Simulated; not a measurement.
The crystal is In2S3 (Imm2).

```cif
data_structure
_symmetry_space_group_name_H-M 'P 1'
_symmetry_Int_Tables_number 1
_cell_length_a 6.9466
_cell_length_b 6.9466
_cell_length_c 6.9466
_cell_angle_alpha 146.803
_cell_angle_beta 59.096
_cell_angle_gamma 132.594
_cell_volume 133.95
loop_
_atom_site_label
_atom_site_type_symbol
_atom_site_fract_x
_atom_site_fract_y
_atom_site_fract_z
_atom_site_occupancy
In1 In 0.83474 0.99162 0.84312 1
In2 In 0.14850 0.99162 0.15688 1
S3 S 0.10598 0.76854 0.33744 1
S4 S 0.43111 0.76854 0.66256 1
S5 S 0.72967 0.72967 0.00000 1
```

The cell and positions are those that the Materials Project relaxed with its own functionals (PBE, PBE+U or r2SCAN), kept fixed.

Gaps computed with an electronic-structure code without a self-energy: LDA 0.62 eV and HSE06 1.86 eV.

Estimate the G0W0@LDA gap with 6×6×6 mesh, 1060 empty bands, screening to 230 eV, PAW set soft_1 files.

About 1.81 eV: on its mesh the run moves the gap from 0.62 eV by +1.19 eV. Among the scalar-relativistic levels given, HSE06 is nearest (+0.05 eV). Bands and cutoff are finite, so the gap is not at the basis limit. The miss can reach some tenths of an eV and take either sign; the mesh is an error of its own. The many-body steps are scalar-relativistic: spin-orbit coupling is not in them.

Wall times of the underlying runs (In2S3, 5 atoms, cutoff 420 eV), all on 1 × NVIDIA H100 80GB HBM3 (shared by up to 6 runs) with 2 threads of AMD EPYC 7R13 (Zen 3), shared host:

| run | level | k-mesh | empty bands | screening cutoff | frequencies | wall time |
| --- | --- | --- | --- | --- | --- | --- |
| SCF and bands | LDA | 8×8×8 | – | – | – | 13 s |
| G0W0 | LDA | 6×6×6 | 1060 | 230 eV | contour deformation | 22 min |
| SCF and bands | HSE06 | 4×4×4 | – | – | – | 37 s |

[Paths, hosts, dates, memory and timing lines, banners, echoed tables and standing remarks are left out of the program output.]

[Logs are printed without paths, hosts, clocks, repeated set-up lines and the standing remarks that a program may print on its own settings, such as how far it seeks lower states.]

[Runs of the session that timed out or met a known fault of the program may be left out.]

[Cells called generated may have been cut or substituted from an entry of the Crystallography Open Database or the Materials Project.]

[Hosts, paths, dates, database ids (printed as entryN), source tags and the programs' standing remarks are cut or masked in the printed files.]
